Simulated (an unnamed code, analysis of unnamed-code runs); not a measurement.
**Where Sn_Li puts its levels in the gap of LiCl (Fm-3m)**

Aim: at which Fermi levels does Sn_Li in LiCl (Fm-3m) change its charge? The model is a cell of 64 host atoms with 1 Li taken out and 1 Sn put in.

Calculated with the unnamed code; place-levels on r2SCAN runs: charge-transition levels and formation energies with image-charge correction and potential alignment at the atomic sites.

## (1) Starting point

The cell holds 64 atoms: 31 Li, 32 Cl and 1 Sn. Cell: a = 10.224 Å, b = 10.224 Å, c = 10.224 Å, α = 90.0°, β = 90.0°, γ = 90.0°. It derives from LiCl (space group Fm-3m). Nearest the centre at fractional (0.500, 0.500, 0.500): Sn57 at 0.00 Å, Cl31 at 2.56 Å, Cl61 at 2.56 Å, Cl53 at 2.56 Å, Cl63 at 2.56 Å, Cl62 at 2.56 Å, Cl46 at 2.56 Å, Li12 at 3.61 Å.

Structure file:

```xyz
64
Lattice="10.2237 0.0000 0.0000 0.0000 10.2237 0.0000 0.0000 0.0000 10.2237" Properties=species:S:1:pos:R:3 pbc="T T T"
Li    0.0000    0.0000    0.0000
Li    0.0000    2.5559    2.5559
Li    2.5559    0.0000    2.5559
Li    2.5559    2.5559    0.0000
Cl    0.0000    0.0000    2.5559
Cl    0.0000    2.5559    0.0000
Cl    2.5559    0.0000    0.0000
Cl    2.5559    2.5559    2.5559
Li    0.0000    0.0000    5.1118
Li    0.0000    2.5559    7.6678
Li    2.5559    0.0000    7.6678
Li    2.5559    2.5559    5.1118
Cl    0.0000    0.0000    7.6678
Cl    0.0000    2.5559    5.1118
Cl    2.5559    0.0000    5.1118
Cl    2.5559    2.5559    7.6678
Li    0.0000    5.1118    0.0000
Li    0.0000    7.6678    2.5559
Li    2.5559    5.1118    2.5559
Li    2.5559    7.6678    0.0000
Cl    0.0000    5.1118    2.5559
Cl    0.0000    7.6678    0.0000
Cl    2.5559    5.1118    0.0000
Cl    2.5559    7.6678    2.5559
Li    0.0000    5.1118    5.1118
Li    0.0000    7.6678    7.6678
Li    2.5559    5.1118    7.6678
Li    2.5559    7.6678    5.1118
Cl    0.0000    5.1118    7.6678
Cl    0.0000    7.6678    5.1118
Cl    2.5559    5.1118    5.1118
Cl    2.5559    7.6678    7.6678
Li    5.1118    0.0000    0.0000
Li    5.1118    2.5559    2.5559
Li    7.6678    0.0000    2.5559
Li    7.6678    2.5559    0.0000
Cl    5.1118    0.0000    2.5559
Cl    5.1118    2.5559    0.0000
Cl    7.6678    0.0000    0.0000
Cl    7.6678    2.5559    2.5559
Li    5.1118    0.0000    5.1118
Li    5.1118    2.5559    7.6678
Li    7.6678    0.0000    7.6678
Li    7.6678    2.5559    5.1118
Cl    5.1118    0.0000    7.6678
Cl    5.1118    2.5559    5.1118
Cl    7.6678    0.0000    5.1118
Cl    7.6678    2.5559    7.6678
Li    5.1118    5.1118    0.0000
Li    5.1118    7.6678    2.5559
Li    7.6678    5.1118    2.5559
Li    7.6678    7.6678    0.0000
Cl    5.1118    5.1118    2.5559
Cl    5.1118    7.6678    0.0000
Cl    7.6678    5.1118    0.0000
Cl    7.6678    7.6678    2.5559
Sn    5.1118    5.1118    5.1118
Li    5.1118    7.6678    7.6678
Li    7.6678    5.1118    7.6678
Li    7.6678    7.6678    5.1118
Cl    5.1118    5.1118    7.6678
Cl    5.1118    7.6678    5.1118
Cl    7.6678    5.1118    5.1118
Cl    7.6678    7.6678    7.6678
```

Screening for the image-charge correction: ε∞ = 3.15, ε0 = 9.36, computed on the host (DFPT, PBEsol, on the LDA cell), and a cell off the functional's own equilibrium shifts the ionic part.

The cell's shortest repeat is 10.2 Å.

## (2) What was run first

Levels follow from differences of total energies between charge states, each relaxed by itself.

Each atom starts 0.05 Å or so off its site in a random direction: a symmetric start keeps its symmetry, and would miss off-centre moves and Jahn–Teller distortions. Forces are taken at the zone centre alone. The cell holds 1 electron fewer than the neutral one, with a uniform background that keeps it neutral on the whole.

The sampling was tested on the host first: at the k-points planned (1x1x1 Gamma-centred) its energy lies 0.006 eV an atom from the dense-mesh value, under the bound of 0.02 eV set for this test; that bounds the host's error, not the defect's.

One of the inputs; charge, spin and start change from state to state.

Input file qp1.relax_smeared/input.yaml:

```yaml
crystal:
  lattice:
    - [5.11184558, 0.0, 0.0]
    - [0.0, 5.11184558, 0.0]
    - [0.0, 0.0, 5.11184558]
  atoms:
    - { symbol: Li, position: [0.0, 0.0, 0.0] }
    - { symbol: Li, position: [0.0, 0.5, 0.5] }
    - { symbol: Li, position: [0.5, 0.0, 0.5] }
    - { symbol: Li, position: [0.5, 0.5, 0.0] }
    - { symbol: Cl, position: [0.0, 0.0, 0.5] }
    - { symbol: Cl, position: [0.0, 0.5, 0.0] }
    - { symbol: Cl, position: [0.5, 0.0, 0.0] }
    - { symbol: Cl, position: [0.5, 0.5, 0.5] }
  supercell: [2, 2, 2]
  defects: [{ substitution: { at: 56, symbol: Sn } }]
total_charge: 1
basis:
  ecutwfc: 500
  xc_grid: 2
hamiltonian:
  xc: r2scan
kpoints:
  mp_grid: { grid: [1, 1, 1] }
scf:
  occupations: { method: fermi_dirac, width: 0.01 }
  max_iter: 100
output:
  forces: true
  charged_corrections: { epsilon: 3.15, static_epsilon: 9.36 }
relax:
  f_tol: 0.01
  max_steps: 80
  random_displacement: { amplitude: 0.05, seed: 5774 }
checkpoint:
  write: "../qp1.relax_smeared.run"
  compress: false
  write_wavefunctions: true
  write_every: 100000
```

The run is started by

```sh
$ dft run input.yaml --threads 4 --pin off --max-ram 14131MiB --backend cpu --events-out ev --progress --plain --runs-dir out
```

The run of this state that the levels use, under r2SCAN:

Input file qp1.point/input.yaml:

```yaml
crystal:
  checkpoint: "../qp1.relax_smeared.run"
  host: checkpoint
total_charge: 1
basis:
  ecutwfc: 500
  xc_grid: 2
hamiltonian:
  xc: r2scan
kpoints:
  mp_grid: { grid: [1, 1, 1] }
scf:
  occupations: { method: fermi_dirac, width: 0.01 }
  max_iter: 100
output:
  forces: true
  eigenvalues: true
  charged_corrections:
    epsilon: 3.15
    static_epsilon: 9.36
    defect_position: [0.5, 0.5, 0.5]
  eigenstates: { localisation: true }
  populations: true
  band_densities: [{ bands: [v1, v1] }, { bands: [c1, c1] }]
  write_density: true
  write_potential: true
  volumetric_format: npy
checkpoint:
  read: "../qp1.relax_smeared.run"
  write: "../qp1.point.run"
  compress: false
  write_wavefunctions: false
  write_every: 100000
```

Relaxations under r2SCAN at the zone centre alone; times on 4 threads of Arm Neoverse V1, shared host:

```csv
charge,moment (μB),occupations,outcome,steps,largest displacement against the far atoms (Å),time
+1,0,fermi-dirac,converged,5,0.17,61 s
+2,1,fermi-dirac,converged,5,0.20,2.5 min
```

Single points under r2SCAN at the zone centre alone; times on 4 threads of Arm Neoverse V1, shared host:

```csv
charge,moment (μB),occupations,outcome,time
+1,0,fermi-dirac,converged,9.5 s
+2,1,fermi-dirac,converged,35 s
```

Distances (Å) from Sn57 to the nearest atoms after relaxation with r2SCAN:

```csv
charge,moment (μB),1.,2.,3.,4.,5.,6.
+1,0,Cl 2.73,Cl 2.73,Cl 2.73,Cl 2.73,Cl 2.73,Cl 2.73
+2,1,Cl 2.58,Cl 2.58,Cl 2.58,Cl 2.58,Cl 2.58,Cl 2.58
```

## (3) place-levels, r2SCAN

A charged cell interacts with its images and the background, and its potential has another zero than the host's. place-levels removes the first by a point-charge model, screened by the static dielectric constant since the ions have relaxed around the charge, and the second by comparing potentials at atoms far from the defect.

The host is a run of the defect-free crystal in the same cutoffs, grids and k-points, so that basis and sampling errors cancel in part in the differences. Its band edges come from a run of the primitive cell that searches the zone for them. Chemical potentials are energies per atom of Li (bcc) and Sn (alpha-Sn (diamond)), run with the same functional and cutoff.

Input file levels.point.yaml:

```yaml
host:
  run: host.point.run
  levels_from: { run: edges.point.run }
states: [qp1.point.run, qp2_M1.point.run]
geometry_from:
  qp1.point.run: qp1.relax_smeared.run
  qp2_M1.point.run: qp2_M1.relax_smeared.run
chemical_potentials:
  Li:
    energy: -205.1324
    dataset: "<sha256 of the dataset>"
  Sn:
    energy: -6038.638927
    dataset: "<sha256 of the dataset>"
epsilon: 3.15
static_epsilon: 9.36
vertical:
  - { from: qp1.point.run, to: qp1.point_neutral.run }
  - { from: qp2_M1.point.run, to: qp2_M1.point_neutral.run }
```

The run is started by

```sh
$ dft place-levels levels.point.yaml -- --threads 4 --pin off --max-ram 14131MiB
```

Numbers of over 12 decimals in the logs are rounded to 6 here.

Output:

```text
[... repeated set-up lines and file paths are left out, and long positions are rounded to six places ...]
(+2/+1) 1.240 eV above the valence edge, 6.051 eV under the conduction edge
formation energy of charge +2: -0.121 eV with the Fermi level at the valence edge
formation energy of charge +1: +1.119 eV with the Fermi level at the valence edge
vertical +1 to 0: no energy, since no alignment is typed
  the change from vertical[0].from (qp1.point.run) to vertical[0].to (qp1.point_neutral.run): by its potential at epsilon 3.15 it stands at 0.500 0.500 0.500, with an rms radius of about 1.9 Å (1.1 1.1 1.1 Å across the planes of the cell's vectors); [...]
vertical +2 to 0: no energy, since no alignment is typed
  the change from vertical[1].from (qp2_M1.point.run) to vertical[1].to (qp2_M1.point_neutral.run): by its potential at epsilon 3.15 it stands at 0.500 0.500 0.500, with an rms radius of about 2.6 Å (1.5 1.5 1.5 Å across the planes of the cell's vectors); [...]
  edges by r2scan of host.levels_from (edges.point.run), its mesh sampled to repeats of 32.53 Å (the valence edge -0.008 eV and the conduction edge -0.005 eV from those of the host's own run), gap 7.291 eV; the host is sampled to repeats of 10.22 Å
  the defect's cells are sampled to repeats of 10.22 Å, like sampling
  charge +2: -47205.4761 eV with its correction of +1.415 eV, at epsilon 9.36, aligned at sites: +0.2804 eV, mean over 37 atomic sites at or beyond 5.11 Å from the defect at [0.5000, 0.5000, 0.5000], with +0.000000 for the charge's moments and without [...]
  charge +1: -47202.8179 eV with its correction of +0.530 eV, at epsilon 9.36, aligned at sites: +0.3169 eV, mean over 37 atomic sites at or beyond 5.11 Å from the defect at [0.5000, 0.5000, 0.5000], with +0.000000 for the charge's moments and without [...]
  of states[1] (qp2_M1.point.run): it parts from the run that its charge is read beside by 2 carriers, of which the mean alone is read, by its potential at epsilon 3.15, taken for that of held ions (one typed too small widens it): that is narrow, but one of [...]
  of states[0] (qp1.point.run): its only k-point is the zone centre, where a defect's energies can be off by tenths of an eV or more: see "From the zone centre to a mesh" in the quickstart
  of vertical[0].from (qp1.point.run): its only k-point is the zone centre, where a defect's energies can be off by tenths of an eV or more: see "From the zone centre to a mesh" in the quickstart
  of vertical[0].to (qp1.point_neutral.run): its only k-point is the zone centre, where a defect's energies can be off by tenths of an eV or more: see "From the zone centre to a mesh" in the quickstart; stability_check_not_made
  of vertical[1].from (qp2_M1.point.run): its only k-point is the zone centre, where a defect's energies can be off by tenths of an eV or more: see "From the zone centre to a mesh" in the quickstart; stability_check_not_made; [...]
  of vertical[1].to (qp2_M1.point_neutral.run): its only k-point is the zone centre, where a defect's energies can be off by tenths of an eV or more: see "From the zone centre to a mesh" in the quickstart; [...]
```

The job ended after 0.34 s (4 threads of Arm Neoverse V1, shared host).

Levels between the charges placed, in eV above the valence top:

```csv
,gap (eV),(+2/+1)
r2SCAN,7.29,1.24
```

Corrections by state:

```csv
charge,moment (μB),image terms and alignment (eV),band filling (eV),ε used,"over the lowest of its charge, as the program ranks them, band filling apart (eV)"
+2,1.0,1.415,-,9.36,0.000
+1,0.0,0.530,-,9.36,0.000
```

The charged structures listed were also run neutral, and place-levels reads from each pair, by the potential or the spins, how wide the charge is by which they differ; that can be the carrier of either run.

```csv
charge,rms radius (Å),spread where it is widest against the cell (Å),wide from (Å),reading
+2,2.6,1.53,1.77,narrow
+1,1.9,1.12,1.77,narrow
```

The neutral runs of these pairs need not share the spin of the lowest neutral state, and very wide values only mean spread over the cell.

From the program's caveats on the states, each cut to its opening words:

- charge +2 (1 μB): it parts from the run that its charge is read beside by 2 carriers, of which the mean alone is read, by its potential at epsilon 3.15, taken for that of held [...]
- charge +2 (1 μB), +1: its only k-point is the zone centre, where a defect's energies can be off by tenths of an eV or more
- charge +2 (1 μB): flagged: stability check not made

The host's formation energy from the elements is -2.072 eV per atom; it sets how far the chemical potentials can move.

Limit set by the element alone; other compounds of these elements are not counted. Chemical potentials from the elements' reference states: Cl 0.00 eV, Li -4.14 eV, Sn 0.00 eV. Formation energies (Cl-rich), with the Fermi level at the valence top and at the conduction bottom (gap 7.29 eV):

```csv
charge,at valence top (eV),at conduction bottom (eV),correction included (eV)
+2,-4.26,10.32,1.41
+1,-3.02,4.27,0.53
```

Fermi level (eV), lowest formation energy (eV) and a bar from the least value:
```
     0.00      -4.26 
     0.66      -2.94 #####
     1.32      -1.70 #########
     1.99      -1.04 ###########
     2.65      -0.38 ##############
     3.31       0.29 ################
     3.98       0.96 ##################
     4.64       1.62 #####################
     5.30       2.28 #######################
     5.97       2.94 #########################
     6.63       3.60 ############################
     7.29       4.27 ##############################
```

Limit set by the element alone; other compounds of these elements are not counted. Chemical potentials from the elements' reference states: Li 0.00 eV, Cl -4.14 eV, Sn 0.00 eV. Formation energy by charge state (Li-rich; gap 7.29 eV):

```csv
charge,at valence top (eV),at conduction bottom (eV),correction included (eV)
+2,-0.12,14.46,1.41
+1,1.12,8.41,0.53
```

Fermi level (eV), lowest formation energy (eV) and a bar from the least value:
```
     0.00      -0.12 
     0.66       1.20 #####
     1.32       2.44 #########
     1.99       3.11 ###########
     2.65       3.77 ##############
     3.31       4.43 ################
     3.98       5.10 ##################
     4.64       5.76 #####################
     5.30       6.42 #######################
     5.97       7.09 #########################
     6.63       7.75 ############################
     7.29       8.41 ##############################
```

## (4) Results

- gap of the host: 7.29 eV (r2SCAN)
- level (plus 2/plus 1): 1.24 eV above the valence top
- lowest of the charges placed, just above the valence top (0.02 eV): +2
- lowest of the charges placed, just below the conduction bottom (0.02 eV): +1
- lowest formation energy at mid-gap of the charges run, Cl-rich: 0.62 eV
- lowest formation energy at mid-gap of the charges run, Li-rich: 4.76 eV

**Reading.** Of the charges placed (+1 and +2), the lowest changes at 1.24 eV (+2/+1) above the valence top, in a gap of 7.29 eV. Charges above +2 and below +1 were not placed, so these runs say nothing of levels that involve them. States placed: +2 at 1 μB; +1 at 0 μB. Other spin states or structures, where not listed, weren't placed. Sn is taken at its element; compounds, which aren't counted here, bound the chemical potentials and would shift these formation energies. Limits: sampling at the zone centre alone can move energies of charged and open-shell states by tenths of an eV or more in cells of this size; r2SCAN makes the gap too small and tends to spread out bound carriers; where a gas molecule sets a chemical potential or the host's formation energy, its binding is uncorrected; spin–orbit coupling, which can matter with heavy atoms, is left out.

[Logs are printed without paths, hosts, clocks, repeated set-up lines and the standing remarks that a program may print on its own settings, such as how far it seeks lower states.]

[Hosts, paths, dates, database ids (printed as entryN), source tags and the programs' standing remarks are cut or masked in the printed files.]

[Where a table of states has a column of steps, it counts the stored structures, which are thinned; the runs took as many ionic steps or more.]

[A defect's name tells the site on which it was built; relaxed atoms can leave that site.]

[For some hosts the program warned that the k-mesh of the response run may be too coarse for force constants and the static dielectric constant; such warnings are not shown here.]
